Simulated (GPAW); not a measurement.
## CaS (Oldhamite): changed settings of a GW run in GPAW

What do changed inputs do to GW on CaS (Oldhamite)?

Calculated with GPAW 26.7.0; LDA and many-body steps on it, plane waves.

The database entry behind the starting cell differs from later determinations by our own check (0.1 to 0.3 % short, probably kX units), so it need not match the best structure at ambient conditions.

## 1. The starting structure

The structure is cubic, space group Fm-3m (No. 225). The conventional cell has a = 5.686 Å, b = 5.686 Å, c = 5.686 Å, α = 90.00°, β = 90.00°, γ = 90.00°. Nearest to Ca lie 6 S at 2.84 Å. Nearest to S lie 6 Ca at 2.84 Å. Farther neighbours and most contacts between anions are not listed.

As a file:

```cif
data_structure
_symmetry_space_group_name_H-M 'Fm-3m'
_symmetry_Int_Tables_number 225
_cell_length_a 5.6860
_cell_length_b 5.6860
_cell_length_c 5.6860
_cell_angle_alpha 90.000
_cell_angle_beta 90.000
_cell_angle_gamma 90.000
_cell_volume 183.83
loop_
_atom_site_label
_atom_site_type_symbol
_atom_site_symmetry_multiplicity
_atom_site_Wyckoff_symbol
_atom_site_fract_x
_atom_site_fract_y
_atom_site_fract_z
_atom_site_occupancy
Ca1 Ca 4 a 0.00000 0.00000 0.00000 1
S1 S 4 b 0.50000 0.00000 0.00000 1
```

The cell and positions come from the Crystallography Open Database and are kept as given unless a step says otherwise.

## 2. Base

This step: GPAW 26.7.0; G0W0 on LDA, plane waves, PAW.

G0W0 replaces the xc potential by the self-energy, built once from these orbitals. Only a window of levels is corrected, while the sums run over the empty bands that the input names.

run.py

```python
import json
import numpy as np
from gpaw.mpi import world
from gpaw.response.g0w0 import G0W0

gw = G0W0('full.gpw',
    filename='gw',
    kpts=[0, 5],
    bands=(6, 10),
    ecut=125,
    nbands=145,
    integrate_gamma='WS',
    mpa={'npoles': 4, 'wrange': [0, 40], 'varpi': 20.0, 'eta0': 0.01, 'eta_rest': 1.0, 'alpha': 1})
gw.calculate()
res = {mode: {k: v for k, v in r.items() if k != 'sigma_eskwn'}
       for mode, r in gw.all_results.items()}

if world.rank == 0:
    with open('result.json', 'w') as f:
        json.dump(res, f, default=lambda x: x.tolist())
```

Started as:

```sh
> mpirun -n 4 gpaw python run.py
```

Numbers of over 12 decimals in the logs are rounded to 6 here.

The log of the run:

```text
Using integrator: PointIntegrator
FrequencyGridDescriptor(from 0.000+0.010j to 40.000+20.000j eV, 8 points)
Nonperiodic BCs:  [False False False]
Using integrator: PointIntegrator
FrequencyGridDescriptor(from 0.000+0.010j to 40.000+20.000j eV, 8 points)
Nonperiodic BCs:  [False False False]
  ___  _ _ _
 |   || | | |
 | | || | | |
 |__ ||_____|
 |___|

BZ k-points: Symmetries present (total): 48

  [... matrices ...]
64 k-points: 4 x 4 x 4 Monkhorst-Pack grid + [1/8,1/8,1/8]
8 k-points in the irreducible part of the Brillouin zone
       k-points in crystal coordinates                weights
   0:     0.00000000    0.00000000    0.00000000          1/64
   1:     0.25000000    0.25000000    0.00000000          6/64
   2:     0.25000000    0.25000000    0.25000000          8/64
   3:     0.50000000    0.25000000   -0.25000000          6/64
   4:     0.50000000    0.25000000    0.25000000         12/64
   5:     0.50000000    0.50000000    0.00000000          3/64
   6:     0.50000000    0.50000000    0.25000000         24/64
   7:     0.50000000    0.50000000    0.50000000          4/64

Distributing spins, k-points and bands (1 x 2 x 4) over 4 processes
Number of blocks: 1

Quasi particle states:
k-points (IBZ indices): [0, 5]
Band range: (6, 10)
  [... matrices ...]
Computational parameters:
Plane wave cut-off: 125 eV
Number of bands: 145
Coulomb cutoff: None
Broadening: 0.1 eV

fxc modes: GW
Kernel: RPA
Using multipole approximation:
  Number of poles: 4
  Energy range: Re(E[-1]) = 1.470 Hartree
  Imaginary range: Im(E[-1]) = 0.735 Hartree
  Imaginary shift: Im(E[1]) = 0.037 Hartree
  Imaginary Origin shift: Im(E[0])= 0.000 Hartree
Summing all q:

Calculating screened Coulomb potential
No Coulomb truncation
FrequencyGridDescriptor(from 0.000+0.010j to 40.000+20.000j eV, 8 points)
Removing empty qpoint cache files...

Calculating chi0 body with:
    Ground state adapter containing:
    Number of spins: 1
    Number of kpoints: 64
    Number of irreducible kpoints: 8
    Number of completely occupied states: 8
    Number of partially occupied states: 8
    Occupied states memory: 0.9765625 M / cpu

    Linear response parametrization:
    q_c: [0.0, 0.0, 0.0]
    Number of frequency points: 8
    Planewave cutoff: 125.0
    Number of bands: 145
    Number of planewaves: 137
    Broadening (eta): 1e-06
    comm.size: 4
    kncomm.size: 4
    blockcomm.size: 1

    Memory estimate of potentially large arrays:
        chi0_wGG: 2.291138 M / cpu
Integrating chi0 body.

Symmetries of q_c:
    Direct symmetries (Uq -> q): 48
    Indirect symmetries (TUq -> q): 0
In total 48 allowed symmetries.

  [... matrices ...]
8 groups of equivalent kpoints. 87.5% reduction.

Integral kind: response function
Integrating chi0 head and wings.

Symmetries of q_c:
    Direct symmetries (Uq -> q): 48
    Indirect symmetries (TUq -> q): 0
In total 48 allowed symmetries.

  [... matrices ...]
8 groups of equivalent kpoints. 87.5% reduction.

Integral kind: response function wings

Calculating chi0 body with:
    Ground state adapter containing:
    Number of spins: 1
    Number of kpoints: 64
    Number of irreducible kpoints: 8
    Number of completely occupied states: 8
    Number of partially occupied states: 8
    Occupied states memory: 0.9765625 M / cpu

    Linear response parametrization:
[... the further q-points ...]

Results:
f:      Occupation numbers
eps:     KS-eigenvalues [eV]
vxc:     KS vxc [eV]
exx:     Exact exchange [eV]
sigma:   Self-energies [eV]
dsigma:  Self-energy derivatives
Z:       Renormalization factors
qp:      QP-energies [eV]

k-point 0 (0): (0.000, 0.000, 0.000)                GW
band       f     eps     vxc     exx   sigma  dsigma       Z      qp
                                                                   GW
   6   1.000   4.006 -15.356 -18.073   1.701  -0.307   0.765   3.229
   7   1.000   4.006 -15.356 -18.073   1.701  -0.307   0.765   3.229
   8   0.000   7.909 -11.714  -6.876  -3.998  -0.247   0.802   8.582
   9   0.000   7.982 -13.344  -6.754  -4.418  -0.279   0.782   9.680

k-point 1 (5): (0.500, 0.500, 0.000)                GW
band       f     eps     vxc     exx   sigma  dsigma       Z      qp
                                                                   GW
   6   1.000   3.179 -14.695 -17.791   1.966  -0.317   0.759   2.322
   7   1.000   3.179 -14.695 -17.791   1.966  -0.317   0.759   2.322
   8   0.000   6.170 -11.115  -5.825  -3.782  -0.248   0.801   7.379
   9   0.000   9.458 -16.464  -8.969  -4.630  -0.302   0.768  11.659
```

The job ended after 41 s (4 MPI ranks of Arm Neoverse V2, shared host; peak memory 1.1 GiB).

Numbers from this step:

```
G0W0 gap on the points computed              : 4.150 eV
least direct G0W0 gap on the computed points : 5.056 eV
Z at the valence top                         : 0.7650
Z at the conduction bottom                   : 0.8014
starting gap on the mesh                     : 2.164 eV
k of the valence top                         : 0, 0, 0
k of the conduction bottom                   : 0.5, 0.5, 0
```

The gap on the mesh goes from 2.16 eV to 4.15 eV, a correction of +1.99 eV.

## 3. Number of poles

run.py, as its differences from that of step 2:

```diff
@@ -12,3 +12,3 @@
     integrate_gamma='WS',
-    mpa={'npoles': 4, 'wrange': [0, 40], 'varpi': 20.0, 'eta0': 0.01, 'eta_rest': 1.0, 'alpha': 1})
+    mpa={'npoles': 8, 'wrange': [0, 60], 'varpi': 20.0, 'eta0': 0.01, 'eta_rest': 1.0, 'alpha': 1})
 gw.calculate()
```

Started as:

```sh
> mpirun -n 4 gpaw python run.py
```

The log of the run:

```text
Using integrator: PointIntegrator
FrequencyGridDescriptor(from 0.000+0.010j to 60.000+20.000j eV, 16 points)
Nonperiodic BCs:  [False False False]
Using integrator: PointIntegrator
FrequencyGridDescriptor(from 0.000+0.010j to 60.000+20.000j eV, 16 points)
Nonperiodic BCs:  [False False False]
  ___  _ _ _
 |   || | | |
 | | || | | |
 |__ ||_____|
 |___|

BZ k-points: Symmetries present (total): 48

  [... matrices ...]
64 k-points: 4 x 4 x 4 Monkhorst-Pack grid + [1/8,1/8,1/8]
8 k-points in the irreducible part of the Brillouin zone
       k-points in crystal coordinates                weights
   0:     0.00000000    0.00000000    0.00000000          1/64
   1:     0.25000000    0.25000000    0.00000000          6/64
   2:     0.25000000    0.25000000    0.25000000          8/64
[...]
6:     0.50000000    0.50000000    0.25000000         24/64
   7:     0.50000000    0.50000000    0.50000000          4/64

Distributing spins, k-points and bands (1 x 2 x 4) over 4 processes
Number of blocks: 1

Quasi particle states:
k-points (IBZ indices): [0, 5]
Band range: (6, 10)
  [... matrices ...]
Computational parameters:
Plane wave cut-off: 125 eV
Number of bands: 145
Coulomb cutoff: None
Broadening: 0.1 eV

fxc modes: GW
Kernel: RPA
Using multipole approximation:
  Number of poles: 8
  Energy range: Re(E[-1]) = 2.205 Hartree
  Imaginary range: Im(E[-1]) = 0.735 Hartree
  Imaginary shift: Im(E[1]) = 0.037 Hartree
  Imaginary Origin shift: Im(E[0])= 0.000 Hartree
Summing all q:

Calculating screened Coulomb potential
No Coulomb truncation
FrequencyGridDescriptor(from 0.000+0.010j to 60.000+20.000j eV, 16 points)
Removing empty qpoint cache files...

Calculating chi0 body with:
    Ground state adapter containing:
    Number of spins: 1
[...]
Number of frequency points: 16
    Planewave cutoff: 125.0
    Number of bands: 145
    Number of planewaves: 137
    Broadening (eta): 1e-06
    comm.size: 4
    kncomm.size: 4
    blockcomm.size: 1

    Memory estimate of potentially large arrays:
        chi0_wGG: 4.582275390625 M / cpu
Integrating chi0 body.

Symmetries of q_c:
    Direct symmetries (Uq -> q): 48
    Indirect symmetries (TUq -> q): 0
In total 48 allowed symmetries.

  [... matrices ...]
8 groups of equivalent kpoints. 87.5% reduction.

Integral kind: response function
Integrating chi0 head and wings.

Symmetries of q_c:
    Direct symmetries (Uq -> q): 48
    Indirect symmetries (TUq -> q): 0
In total 48 allowed symmetries.

  [... matrices ...]
8 groups of equivalent kpoints. 87.5% reduction.

Integral kind: response function wings

Calculating chi0 body with:
    Ground state adapter containing:
    Number of spins: 1
    Number of kpoints: 64
    Number of irreducible kpoints: 8
    Number of completely occupied states: 8
    Number of partially occupied states: 8
    Occupied states memory: 0.9765625 M / cpu

    Linear response parametrization:
[... the further q-points ...]

Results:
f:      Occupation numbers
eps:     KS-eigenvalues [eV]
vxc:     KS vxc [eV]
exx:     Exact exchange [eV]
sigma:   Self-energies [eV]
dsigma:  Self-energy derivatives
Z:       Renormalization factors
qp:      QP-energies [eV]

k-point 0 (0): (0.000, 0.000, 0.000)                GW
band       f     eps     vxc     exx   sigma  dsigma       Z      qp
                                                                   GW
   6   1.000   4.006 -15.356 -18.073   1.658  -0.313   0.762   3.199
   7   1.000   4.006 -15.356 -18.073   1.658  -0.313   0.762   3.199
   8   0.000   7.909 -11.714  -6.876  -3.971  -0.250   0.800   8.602
[...]
k-point 1 (5): (0.500, 0.500, 0.000)                GW
band       f     eps     vxc     exx   sigma  dsigma       Z      qp
                                                                   GW
[...]
8   0.000   6.170 -11.115  -5.825  -3.778  -0.249   0.800   7.380
   9   0.000   9.458 -16.464  -8.969  -4.631  -0.298   0.770  11.665
```

Wall time 75 s (4 MPI ranks); peak memory 1.4 GiB; 5 min of CPU time.

Numbers from this step:

```
G0W0 gap on the points computed              : 4.181 eV
least direct G0W0 gap on the computed points : 5.082 eV
Z at the valence top                         : 0.7617
Z at the conduction bottom                   : 0.8004
starting gap on the mesh                     : 2.164 eV
k of the valence top                         : 0, 0, 0
k of the conduction bottom                   : 0.5, 0.5, 0
```

Against G0W0 in GPAW (4×4×4 mesh, 145 bands, screening to 125 eV, multipole), the gap moves by +0.031 eV.

## 4. Side by side

Times are wall times on 4 MPI ranks of Arm Neoverse V2, shared host, good to a factor of about two.

| run | mesh | bands | screening cutoff (eV) | DFT gap (eV) | gap on the mesh (eV) | direct (eV) | time |
| --- | --- | --- | --- | --- | --- | --- | --- |
| base | 4×4×4 | 145 | 125 | 2.164 | 4.150 | 5.056 | 41 s |
| number of poles | 4×4×4 | 145 | 125 | 2.164 | 4.181 | 5.082 | 75 s |

## 5. Summary of results

| Item | Value |
| --- | --- |
| base | 4.150 eV |
| number of poles | 4.181 eV |
| known limits | not at the basis limit; coarse k mesh |

Number of poles: +0.031 eV against base. Bands and cutoff are finite, so the gap is not at the basis limit. The miss can reach some tenths of an eV and take either sign; the mesh is an error of its own. These stock PAW sets were not made for GW. In the G0W0 runs levels were corrected at 2 k points alone, so a gap called «on the mesh» is the least over those, and an edge elsewhere would be missed. The 4×4×4 mesh is coarse for this cell, which bears on the long-range parts of exchange and screening.

[Paths, hosts, dates, memory and timing lines, banners, echoed tables and standing remarks are left out of the program output.]

[Logs are printed without paths, hosts, clocks, repeated set-up lines and the standing remarks that a program may print on its own settings, such as how far it seeks lower states.]

[Runs of the session that timed out or met a known fault of the program may be left out.]

[Hosts, paths, dates, database ids (printed as entryN), source tags and the programs' standing remarks are cut or masked in the printed files.]
